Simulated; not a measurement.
## The antisite N_Al in AlN (P6_3mc) at charge −1

Wanted: the geometry of N_Al at charge −1 in AlN (P6_3mc), and the states that it brings. We take a cell of 72 host atoms with 1 Al taken out and 1 N put in.

Calculated with an electronic-structure code; plane-wave PAW DFT, r2SCAN and PBEsol; relaxation and single points of a defect supercell at fixed charge in a uniform background.

## (1) Starting point

The cell holds 72 atoms: 35 Al and 37 N. Its edges and angles: a = 9.320 Å, b = 9.320 Å, c = 9.956 Å, α = 90.0°, β = 90.0°, γ = 120.0°. It derives from AlN (space group P6_3mc). Nearest the centre at fractional (0.444, 0.556, 0.500): N34 at 0.00 Å, N11 at 1.89 Å, N43 at 1.89 Å, N35 at 1.89 Å, N40 at 1.90 Å, Al9 at 3.07 Å, Al13 at 3.07 Å, Al41 at 3.07 Å. The cell carries charge −1.

As a file:

```xyz
72
Lattice="9.3196 0.0000 0.0000 -4.6598 8.0710 0.0000 0.0000 0.0000 9.9565" Properties=species:S:1:pos:R:3 pbc="T T T"
Al    1.5533    0.8968    2.4852
Al    0.0000    1.7936    4.9743
N     1.5533    0.8968    4.3848
N     0.0000    1.7936    1.8957
Al    1.5533    0.8968    7.4634
Al    0.0000    1.7936    9.9525
N     1.5533    0.8968    9.3631
N     0.0000    1.7936    6.8739
Al    0.0000    3.5871    2.4852
Al   -1.5533    4.4839    4.9743
N     0.0000    3.5871    4.3848
N    -1.5533    4.4839    1.8957
Al    0.0000    3.5871    7.4634
Al   -1.5533    4.4839    9.9525
N     0.0000    3.5871    9.3631
N    -1.5533    4.4839    6.8739
Al   -1.5533    6.2774    2.4852
Al   -3.1065    7.1742    4.9743
N    -1.5533    6.2774    4.3848
N    -3.1065    7.1742    1.8957
Al   -1.5533    6.2774    7.4634
Al   -3.1065    7.1742    9.9525
N    -1.5533    6.2774    9.3631
N    -3.1065    7.1742    6.8739
Al    4.6598    0.8968    2.4852
Al    3.1065    1.7936    4.9743
N     4.6598    0.8968    4.3848
N     3.1065    1.7936    1.8957
Al    4.6598    0.8968    7.4634
Al    3.1065    1.7936    9.9525
N     4.6598    0.8968    9.3631
N     3.1065    1.7936    6.8739
Al    3.1065    3.5871    2.4852
N     1.5533    4.4839    4.9743
N     3.1065    3.5871    4.3848
N     1.5533    4.4839    1.8957
Al    3.1065    3.5871    7.4634
Al    1.5533    4.4839    9.9525
N     3.1065    3.5871    9.3631
N     1.5533    4.4839    6.8739
Al    1.5533    6.2774    2.4852
Al    0.0000    7.1742    4.9743
N     1.5533    6.2774    4.3848
N     0.0000    7.1742    1.8957
Al    1.5533    6.2774    7.4634
Al    0.0000    7.1742    9.9525
N     1.5533    6.2774    9.3631
N     0.0000    7.1742    6.8739
Al    7.7663    0.8968    2.4852
Al    6.2130    1.7936    4.9743
N     7.7663    0.8968    4.3848
N     6.2130    1.7936    1.8957
Al    7.7663    0.8968    7.4634
Al    6.2130    1.7936    9.9525
N     7.7663    0.8968    9.3631
N     6.2130    1.7936    6.8739
Al    6.2130    3.5871    2.4852
Al    4.6598    4.4839    4.9743
N     6.2130    3.5871    4.3848
N     4.6598    4.4839    1.8957
Al    6.2130    3.5871    7.4634
Al    4.6598    4.4839    9.9525
N     6.2130    3.5871    9.3631
N     4.6598    4.4839    6.8739
Al    4.6598    6.2774    2.4852
Al    3.1065    7.1742    4.9743
N     4.6598    6.2774    4.3848
N     3.1065    7.1742    1.8957
Al    4.6598    6.2774    7.4634
Al    3.1065    7.1742    9.9525
N     4.6598    6.2774    9.3631
N     3.1065    7.1742    6.8739
```

Screening for the image-charge correction: ε∞ = (4.49, 4.49, 4.72), ε0 = (8.15, 8.15, 9.65), computed on the host (DFPT, PBEsol, on the r2SCAN cell), and a cell off the functional's own equilibrium shifts the ionic part.

The cell's shortest repeat is 9.3 Å.

The total moment is held at 1 μB.

## (2) Relaxation, r2SCAN

Each atom starts 0.05 Å or so off its site in a random direction: a symmetric start keeps its symmetry, and would miss off-centre moves and Jahn–Teller distortions. Forces are taken at one point at (¼, ¼, ¼). The cell holds 1 electron more than the neutral one, with a uniform background that keeps it neutral on the whole. The electron count is odd, so at least one spin is unpaired; this run locks the moment at 1 μB.

Input file qm1_M1.relax/input.yaml:

```yaml
crystal:
  lattice:
    - [9.31956554, 9.0e-08, 0.0]
    - [-4.65978284, 8.07098046, 0.0]
    - [0.0, 0.0, 9.95647772]
  atoms:
    - { symbol: Al, position: [0.22222222, 0.11111111, 0.24960167] }
    - { symbol: Al, position: [0.11111111, 0.22222222, 0.49960167] }
    - { symbol: "N", position: [0.22222222, 0.11111111, 0.44039833] }
    - { symbol: "N", position: [0.11111111, 0.22222222, 0.19039833] }
    - { symbol: Al, position: [0.22222222, 0.11111111, 0.74960167] }
    - { symbol: Al, position: [0.11111111, 0.22222222, 0.99960167] }
    - { symbol: "N", position: [0.22222222, 0.11111111, 0.94039833] }
    - { symbol: "N", position: [0.11111111, 0.22222222, 0.69039833] }
    - { symbol: Al, position: [0.22222222, 0.44444444, 0.24960167] }
    - { symbol: Al, position: [0.11111111, 0.55555556, 0.49960167] }
    - { symbol: "N", position: [0.22222222, 0.44444444, 0.44039833] }
    - { symbol: "N", position: [0.11111111, 0.55555556, 0.19039833] }
    - { symbol: Al, position: [0.22222222, 0.44444444, 0.74960167] }
    - { symbol: Al, position: [0.11111111, 0.55555556, 0.99960167] }
    - { symbol: "N", position: [0.22222222, 0.44444444, 0.94039833] }
    - { symbol: "N", position: [0.11111111, 0.55555556, 0.69039833] }
    - { symbol: Al, position: [0.22222222, 0.77777778, 0.24960167] }
    - { symbol: Al, position: [0.11111111, 0.88888889, 0.49960167] }
    - { symbol: "N", position: [0.22222222, 0.77777778, 0.44039833] }
    - { symbol: "N", position: [0.11111111, 0.88888889, 0.19039833] }
    - { symbol: Al, position: [0.22222222, 0.77777778, 0.74960167] }
    - { symbol: Al, position: [0.11111111, 0.88888889, 0.99960167] }
    - { symbol: "N", position: [0.22222222, 0.77777778, 0.94039833] }
    - { symbol: "N", position: [0.11111111, 0.88888889, 0.69039833] }
    - { symbol: Al, position: [0.55555556, 0.11111111, 0.24960167] }
    - { symbol: Al, position: [0.44444444, 0.22222222, 0.49960167] }
    - { symbol: "N", position: [0.55555556, 0.11111111, 0.44039833] }
    - { symbol: "N", position: [0.44444444, 0.22222222, 0.19039833] }
    - { symbol: Al, position: [0.55555556, 0.11111111, 0.74960167] }
    - { symbol: Al, position: [0.44444444, 0.22222222, 0.99960167] }
    - { symbol: "N", position: [0.55555556, 0.11111111, 0.94039833] }
    - { symbol: "N", position: [0.44444444, 0.22222222, 0.69039833] }
    - { symbol: Al, position: [0.55555556, 0.44444444, 0.24960167] }
    - { symbol: "N", position: [0.44444444, 0.55555556, 0.49960167] }
    - { symbol: "N", position: [0.55555556, 0.44444444, 0.44039833] }
    - { symbol: "N", position: [0.44444444, 0.55555556, 0.19039833] }
    - { symbol: Al, position: [0.55555556, 0.44444444, 0.74960167] }
    - { symbol: Al, position: [0.44444444, 0.55555556, 0.99960167] }
    - { symbol: "N", position: [0.55555556, 0.44444444, 0.94039833] }
    - { symbol: "N", position: [0.44444444, 0.55555556, 0.69039833] }
    - { symbol: Al, position: [0.55555556, 0.77777778, 0.24960167] }
    - { symbol: Al, position: [0.44444444, 0.88888889, 0.49960167] }
    - { symbol: "N", position: [0.55555556, 0.77777778, 0.44039833] }
    - { symbol: "N", position: [0.44444444, 0.88888889, 0.19039833] }
    - { symbol: Al, position: [0.55555556, 0.77777778, 0.74960167] }
    - { symbol: Al, position: [0.44444444, 0.88888889, 0.99960167] }
    - { symbol: "N", position: [0.55555556, 0.77777778, 0.94039833] }
    - { symbol: "N", position: [0.44444444, 0.88888889, 0.69039833] }
    - { symbol: Al, position: [0.88888889, 0.11111111, 0.24960167] }
    - { symbol: Al, position: [0.77777778, 0.22222222, 0.49960167] }
    - { symbol: "N", position: [0.88888889, 0.11111111, 0.44039833] }
    - { symbol: "N", position: [0.77777778, 0.22222222, 0.19039833] }
    - { symbol: Al, position: [0.88888889, 0.11111111, 0.74960167] }
    - { symbol: Al, position: [0.77777778, 0.22222222, 0.99960167] }
    - { symbol: "N", position: [0.88888889, 0.11111111, 0.94039833] }
    - { symbol: "N", position: [0.77777778, 0.22222222, 0.69039833] }
    - { symbol: Al, position: [0.88888889, 0.44444444, 0.24960167] }
    - { symbol: Al, position: [0.77777778, 0.55555556, 0.49960167] }
    - { symbol: "N", position: [0.88888889, 0.44444444, 0.44039833] }
    - { symbol: "N", position: [0.77777778, 0.55555556, 0.19039833] }
    - { symbol: Al, position: [0.88888889, 0.44444444, 0.74960167] }
    - { symbol: Al, position: [0.77777778, 0.55555556, 0.99960167] }
    - { symbol: "N", position: [0.88888889, 0.44444444, 0.94039833] }
    - { symbol: "N", position: [0.77777778, 0.55555556, 0.69039833] }
    - { symbol: Al, position: [0.88888889, 0.77777778, 0.24960167] }
    - { symbol: Al, position: [0.77777778, 0.88888889, 0.49960167] }
    - { symbol: "N", position: [0.88888889, 0.77777778, 0.44039833] }
    - { symbol: "N", position: [0.77777778, 0.88888889, 0.19039833] }
    - { symbol: Al, position: [0.88888889, 0.77777778, 0.74960167] }
    - { symbol: Al, position: [0.77777778, 0.88888889, 0.99960167] }
    - { symbol: "N", position: [0.88888889, 0.77777778, 0.94039833] }
    - { symbol: "N", position: [0.77777778, 0.88888889, 0.69039833] }
  host:
    repeats: [3, 3, 2]
    atoms:
      - { symbol: Al, position: [0.66666667, 0.33333333, 0.49920333] }
      - { symbol: Al, position: [0.33333333, 0.66666667, 0.99920333] }
      - { symbol: "N", position: [0.66666667, 0.33333333, 0.88079667] }
      - { symbol: "N", position: [0.33333333, 0.66666667, 0.38079667] }
total_charge: -1
basis:
  ecutwfc: 500
  xc_grid: 2
hamiltonian:
  xc: r2scan
  pseudopotentials: { kind: paw, paw: { folder: soft_1 } }
kpoints:
  mp_grid: { grid: [1, 1, 1], shift: [0.25, 0.25, 0.25] }
magnetization:
  spin_polarized: true
  initial_magnetization: 1
  spin_locking: { lock_magnetization: hard }
scf:
  occupations: { method: fixed }
  max_iter: 60
output:
  forces: true
  charged_corrections:
    epsilon: [4.49, 4.49, 4.72]
    static_epsilon: [8.15, 8.15, 9.65]
    defect_position: [0.444444, 0.555556, 0.499602]
relax:
  f_tol: 0.02
  max_steps: 80
  random_displacement: { amplitude: 0.05, seed: 2385 }
checkpoint:
  write: "../qm1_M1.relax.run"
  compress: false
  write_wavefunctions: true
  write_every: 100000
```

Started as:

```bash
> dft run input.yaml --threads 4 --pin off --max-ram 7536MiB --backend cpu --events-out ev --progress --plain --runs-dir out
```

Numbers of over 12 decimals in the logs are rounded to 6 here.

The log of the run:

```text
[... repeated set-up lines and file paths are left out, and long positions are rounded to six places ...]
Warning: This run holds its total moment fixed (magnetization.spin_locking.lock_magnetization: hard) and mixes its density by anderson or broyden (scf.mixing.algorithm, typed or taken by auto). [...]
Engine: dft, x86_64-unknown-linux-gnu
Pseudopotentials: kind: paw
Pseudopotential: Al, paw, valence charge 3, recommended cutoff 500 eV (meta_gga), soft_1/Al.paw
Pseudopotential: N, paw, valence charge 5, recommended cutoff 500 eV (meta_gga), soft_1/N.paw
Functional definition: r2SCAN
  parameter k0 = 0.174
  parameter k1 = 0.065
  parameter a1 = 4.9479
  exchange = r2scan_x(k0 = k0, k1 = k1, a1 = a1)
  correlation = r2scan_c
Crystal: 72 atoms, lattice volume = 748.907 Å³
Basis set: ecut = 500 eV, 18913 PW (Γ), exchange–correlation on 144×144×150 points (8 copies of the dense FFT grid, shifted against one another)
Bands: 218, of which v1, the nominal top of the filled ones, is band 146 counted from 1 (145 counted from 0)
Symmetry: 1 space group operations
k-points: 1
Non-local potential: Al, projectors of the file, l = 0: 2, l = 1: 2, l = 2: 1
Non-local potential: N, projectors of the file, l = 0: 2, l = 1: 2, l = 2: 1
PAW form: soft (Blöchl's): semilocal exchange-correlation on the pseudo side does not see the compensation charge
PAW frozen core: Al, regenerated for the run's functional (the file was generated under x = pbe(κ = 0.804, μ = 0.219515), c = pbe(β = 0.066725))
PAW frozen core: N, regenerated for the run's functional (the file was generated under x = pbe(κ = 0.804, μ = 0.219515), c = pbe(β = 0.066725))
PAW one-centre angular grid: Al, 302 points (default); XC on 160 Gauss nodes
PAW one-centre angular grid: N, 302 points (default); XC on 160 Gauss nodes
Initial density: superposition of atomic densities (chi_scale 0.1, normalization cell, long waves kept (reshape's long-wave potential 0.35 eV rms))
Starting moments: Σ|m| = 1 μB on 72 of 72 sites
Initial wavefunctions: pseudopotential atomic-orbital guess
Functional: x = r2scan, c = r2scan; τ floored in thin density (d = 2e-4 eV/Å³)
SCF iter   1: F=—  HF=-33285.375717 eV  |F-HF|=—  |Δ(HF+E_count)|=         —  Δρ=6.85e-2 (↑6.85e-2 ↓6.85e-2)  dr2=1.86e2  dr2_τ=5.00e0  dr2_m=4.76e-3  M=1.000 μB ∫|m|=1.001 μB  β_m=1.20  ethr=3.10e-3  ⟨swp⟩=4.0  Hψ=1390  notcnv=0  defer=136
preconditioner: auto → Resta (q_TF=auto, 2.331 Å⁻¹)  ε∞=3.4  [insulator: Δε(μ)=0.629 eV  Ē_g=15.097 eV  n_scr=156 (ndim 8)  ℏωp=23.1 eV  f_vac=0.000  ε∞_Penn≈3.4]
spin=Collinear: Resta preconditioning applied to the charge; magnetization (m = ρ↑ − ρ↓) channel mixes plain (no charge-response kernel on spin).
SCF iter   2: F=—  HF=-33250.057328 eV  |F-HF|=—  |Δ(HF+E_count)|=    3.53e1  Δρ=3.60e-2 (↑3.60e-2 ↓3.44e-2)  dr2=4.23e1  dr2_τ=5.95e-1  dr2_m=3.51e-1  M=1.000 μB ∫|m|=1.132 μB  β_m=1.20  ethr=3.10e-3  ⟨swp⟩=4.0  Hψ=765  notcnv=0  defer=141  κ⁻¹=1.0e0(r=1)
SCF iter   3: F=—  HF=-33246.318382 eV  |F-HF|=—  |Δ(HF+E_count)|=    3.74e0  Δρ=1.94e-2 (↑1.91e-2 ↓1.94e-2)  dr2=8.78e0  dr2_τ=1.09e-1  dr2_m=2.61e-2  M=1.000 μB ∫|m|=1.252 μB  β_m=1.20  ethr=3.10e-3  ⟨swp⟩=2.5  Hψ=759  notcnv=0  defer=137  κ⁻¹=1.1e-1(r=2)
SCF iter   4: F=—  HF=-33247.272182 eV  |F-HF|=—  |Δ(HF+E_count)|=   9.54e-1  Δρ=1.26e-2 (↑1.23e-2 ↓1.26e-2)  dr2=2.40e0  dr2_τ=3.44e-2  dr2_m=9.18e-3  M=1.000 μB ∫|m|=1.189 μB  β_m=1.20  ethr=3.02e-3  ⟨swp⟩=3.0  Hψ=645  notcnv=0  defer=140  κ⁻¹=7.7e-3(r=3)
SCF iter   5: F=—  HF=-33247.557822 eV  |F-HF|=—  |Δ(HF+E_count)|=   2.86e-1  Δρ=4.36e-3 (↑4.36e-3 ↓4.21e-3)  dr2=2.69e-1  dr2_τ=5.39e-3  dr2_m=4.83e-3  M=1.000 μB ∫|m|=1.166 μB  β_m=1.20  ethr=8.26e-4  ⟨swp⟩=2.0  Hψ=675  notcnv=0  defer=140  κ⁻¹=2.2e-3(r=4)
SCF iter   6: F=—  HF=-33247.591721 eV  |F-HF|=—  |Δ(HF+E_count)|=   3.39e-2  Δρ=1.25e-3 (↑1.07e-3 ↓1.25e-3)  dr2=1.86e-2  dr2_τ=5.26e-4  dr2_m=1.51e-3  M=1.000 μB ∫|m|=1.181 μB  β_m=1.20  ethr=9.24e-5  ⟨swp⟩=3.0  Hψ=602  notcnv=0  defer=141  κ⁻¹=3.1e-4(r=5)
SCF iter   7: F=—  HF=-33247.599186 eV  |F-HF|=—  |Δ(HF+E_count)|=   7.47e-3  Δρ=6.85e-4 (↑6.85e-4 ↓6.64e-4)  dr2=6.47e-3  dr2_τ=1.24e-4  dr2_m=8.21e-5  M=1.000 μB ∫|m|=1.187 μB  β_m=1.20  ethr=6.39e-6  ⟨swp⟩=3.0  Hψ=606  notcnv=0  defer=141  κ⁻¹=4.8e-5(r=6)
SCF iter   8: F=—  HF=-33247.599955 eV  |F-HF|=—  |Δ(HF+E_count)|=   7.69e-4  Δρ=3.69e-4 (↑3.69e-4 ↓3.59e-4)  dr2=1.97e-3  dr2_τ=3.89e-5  dr2_m=1.80e-5  M=1.000 μB ∫|m|=1.184 μB  β_m=1.20  ethr=2.22e-6  ⟨swp⟩=2.0  Hψ=703  notcnv=0  defer=141  κ⁻¹=1.1e-5(r=7)
SCF iter   9: F=—  HF=-33247.600555 eV  |F-HF|=—  |Δ(HF+E_count)|=   6.00e-4  Δρ=1.34e-4 (↑1.34e-4 ↓1.32e-4)  dr2=3.34e-4  dr2_τ=4.34e-6  dr2_m=3.19e-6  M=1.000 μB ∫|m|=1.182 μB  β_m=1.20  ethr=6.78e-7  ⟨swp⟩=2.0  Hψ=531  notcnv=0  defer=141  κ⁻¹=2.2e-6(r=8)
SCF iter  10: F=—  HF=-33247.600671 eV  |F-HF|=—  |Δ(HF+E_count)|=   1.15e-4  Δρ=4.89e-5 (↑4.89e-5 ↓4.72e-5)  dr2=4.54e-5  dr2_τ=5.54e-7  dr2_m=4.74e-7  M=1.000 μB ∫|m|=1.183 μB  β_m=1.20  ethr=1.15e-7  ⟨swp⟩=2.0  Hψ=598  notcnv=0  defer=141  κ⁻¹=1.4e-6(r=8)
[...]
relax step  21: F+E_penalty+E_count = -33251.53952093 eV  Δ(F+E_penalty+E_count) = +5.488e-5 eV  max|allowed force component| = 1.633e-2 eV/Å  Δτ_max = 0.0049 Å  (7 SCF iters, accepted)
NSCF: frozen V_eff on 1 k-points
the band table was solved once a step of the walk had ended and its energy, with any forces and stress, was formed, with the checks that follow a solve (2406 applications of the Hamiltonian). They found nothing against the state; [...]
iter 1 solved again at ethr=1.18e-11 eV; its pass at ethr=3.10e-3 eV (dr2=3.43e-8 eV) is discarded
SCF iter   1: F=—  HF=-33251.539521 eV  |F-HF|=—  |Δ(HF+E_count)|=         —  Δρ=1.47e-6 (↑1.47e-6 ↓1.47e-6)  dr2=3.42e-8  dr2_τ=6.18e-10  dr2_m=8.21e-10  M=1.000 μB ∫|m|=1.339 μB  β_m=1.20  ethr=1.18e-11  ⟨swp⟩=1.0  Hψ=1212  notcnv=0
SCF iter   2: F=-33251.539521 eV  HF=-33251.539521 eV  |F-HF|=1.35e-8  |Δ(HF+E_count)|=   1.15e-8  Δρ=1.08e-6 (↑1.08e-6 ↓1.07e-6)  dr2=1.92e-8  dr2_τ=2.47e-10  dr2_m=2.32e-10  M=1.000 μB ∫|m|=1.339 μB  ethr=1.18e-11  ⟨swp⟩=3.0  Hψ=881  notcnv=0
SCF 22 converged in 2 iterations: F = -33251.539521 eV  dr2 = 1.92e-8
NSCF: frozen V_eff on 1 k-points
the band table was solved once a step of the walk had ended and its energy, with any forces and stress, was formed, with the checks that follow a solve (1599 applications of the Hamiltonian). They found nothing against the state; [...]
SCF converged after 2 iterations
Stability not checked: this state was not tested for a lower state beside it, because the mixer in use, unlike msr1, does not test its closes by its own steps (another_mixer; see scf.mixing.algorithm and scf.lower_state_search)
Magnetization: 1.0000 μB (146.0000 up, 145.0000 down)
Absolute magnetization: 1.3418 μB (∫|ρ↑−ρ↓|, with the PAW one-centre terms)
Spin contamination: 0.0287 ħ² per cell (⟨S²⟩ above its minimum at these occupations)
Per-site moments (μB) at R_I (Å): [(4.636842510288546e-5, 0.772533), (0.000297754, 0.751709), (0.00249545, 0.766734), [... 69 left out ...]
Free energy (F): -33251.539521 eV
Harris-Foulkes:  -33251.539521 eV  (|F-HF|=1.35e-8)
Internal energy: -33251.539521 eV  (E = F + TS)
E sigma→0 (E₀):  -33251.539521 eV
Fermi energy:    8.274916 (↑ 8.274916, ↓ 7.931615) eV
--- Per-component energies (eV) ---
  E_band       = 363.131606
  E_kinetic    = 5792.515210
  E_local      = -7865.074352  (includes V_loc(G=0)·N_el)
  E_nonlocal   = 1603.185242
  E_hartree    = 2905.101054
  E_xc         = -3496.068519
  E_vxc        = -4304.630518  (∫ρ·V_xc dr)
  E_paw        = -21434.910641  (= ΣΔE_a)
  E_vpaw       = -904.170515  (= ΣTr[D̂ρ^β])
  E_aug_tail   = 0.000432  (compensation charges beyond the density's cutoff)
  E_vtau       = 231.104572  (kinetic-family band-sum trace: ∫τ·v_τ [+ j·A + Jᵃ·Aᵃ] dr)
  E_ewald      = -10753.090266
  E_core_change = -3.197681  (= ΣΔE_core)
  E_smearing   = -0.000000  (= −TS)
  E_closure    = 0.000000  (closes the sum)
  E_deformation_potential = -17.055232  (in the stress; not in F)
  Σ components = -33251.539521   (vs F -33251.539521, Δ=0.00e0)
--- Forces (eV/Å), atoms counted from 1 ---
  atom   1  Al     0.00043965     0.00148455    -0.00166392
  atom   2  Al     0.00365446    -0.00821013     0.00098608
  [... 6 atoms left out ...]
  atom   9  Al     0.00432676     0.00103328    -0.01207418
  [... 1 atom left out ...]
  atom  11  N      0.01527565    -0.00022787     0.00993264
  [... 1 atom left out ...]
  atom  13  Al    -0.00072772    -0.00219392     0.00008540
  [... 20 atoms left out ...]
  atom  34  N     -0.01432484    -0.00063789     0.01294622
  atom  35  N     -0.00835969     0.00178773     0.00987345
  [... 1 atom left out ...]
  atom  37  Al    -0.00595573     0.00018857    -0.00637468
  [... 2 atoms left out ...]
  atom  40  N      0.01051775    -0.00916492    -0.01640365
  atom  41  Al    -0.00088745    -0.00033828    -0.00163393
  [... 1 atom left out ...]
  atom  43  N      0.00080448    -0.00109864     0.00275084
  [... 1 atom left out ...]
  atom  45  Al     0.00104234     0.00178975    -0.00297787
  [... 27 atoms left out ...]
  max |Σ_I F_I| component: 9.41e-3 eV/Å
--- Charged-cell corrections in eV (Makov–Payne, q = -1.000 e, ε = [8.150, 8.150, 9.650]) ---
  F (periodic)     = -33251.539521  (uncorrected; the corrections below are reported, never added to it)
  E_corr1          = +0.262777  (monopole, q²α_M/2ε̄L, of the cell on which ε is isotropic)
  F Makov-Payne    = -33251.276743  (F + E_corr1; no measured alignment; for a localised charge, not one spread in a band: unchecked)
  no potential alignment in this run, which stands beside a crystal: run the host's input off dft write-host-input, and read the two finished runs by dft place-levels (neither reads a slab, a wire or a sheet, whose cell leaves a vacuum)
--- Band table (eV) ---
  k-point 0 ↑: bands = ["-13.7439", "-8.9141", "-8.6740", "-8.5062", [... 210 left out ...] "17.7332", "17.8462", "17.9378", "18.0782"]
  k-point 0 ↓: bands = ["-13.1707", "-8.9126", "-8.6700", "-8.5036", [... 210 left out ...] "17.7463", "17.8555", "17.9765", "18.1199"]
--- Relaxed structure (21 steps of the walk, 17 accepted, 0 SCFs on fresh bases) ---
  F+E_penalty+E_count = -33251.53952093 eV   max|allowed force component| = 1.633e-2 eV/Å
  atoms:
    - { symbol: Al, position: [0.221284, 0.112240, 0.249699] }
    - { symbol: Al, position: [0.113253, 0.226530, 0.499541] }
    [... 6 atoms left out ...]
    - { symbol: Al, position: [0.223529, 0.446837, 0.246481] }
    [... 1 atom left out ...]
    - { symbol: N, position: [0.202311, 0.434395, 0.429447] }
    [... 1 atom left out ...]
    - { symbol: Al, position: [0.223364, 0.446568, 0.750809] }
    [... 20 atoms left out ...]
    - { symbol: N, position: [0.456096, 0.484525, 0.497963] }
    - { symbol: N, position: [0.550526, 0.440587, 0.434633] }
    [... 1 atom left out ...]
    - { symbol: Al, position: [0.555119, 0.445567, 0.755313] }
    [... 2 atoms left out ...]
    - { symbol: N, position: [0.446530, 0.557858, 0.732199] }
    - { symbol: Al, position: [0.555089, 0.778949, 0.251919] }
    [... 1 atom left out ...]
    - { symbol: N, position: [0.566373, 0.799542, 0.433257] }
    [... 1 atom left out ...]
    - { symbol: Al, position: [0.556622, 0.780523, 0.749845] }
    [... 27 atoms left out ...]
```

Run time: 12 min. Hardware: 4 threads of Intel Xeon Platinum 8259CL at 2.50GHz (Skylake/Cascade Lake), shared host; peak memory 2.7 GiB.

(Part 1 of 3 ends here.)

[Logs are printed without paths, hosts, clocks, repeated set-up lines and the standing remarks that a program may print on its own settings, such as how far it seeks lower states.]

[Hosts, paths, dates, database ids (printed as entryN), source tags and the programs' standing remarks are cut or masked in the printed files.]

[A defect's name tells the site on which it was built; relaxed atoms can leave that site.]

[For some hosts the program warned that the k-mesh of the response run may be too coarse for force constants and the static dielectric constant; such warnings are not shown here.]
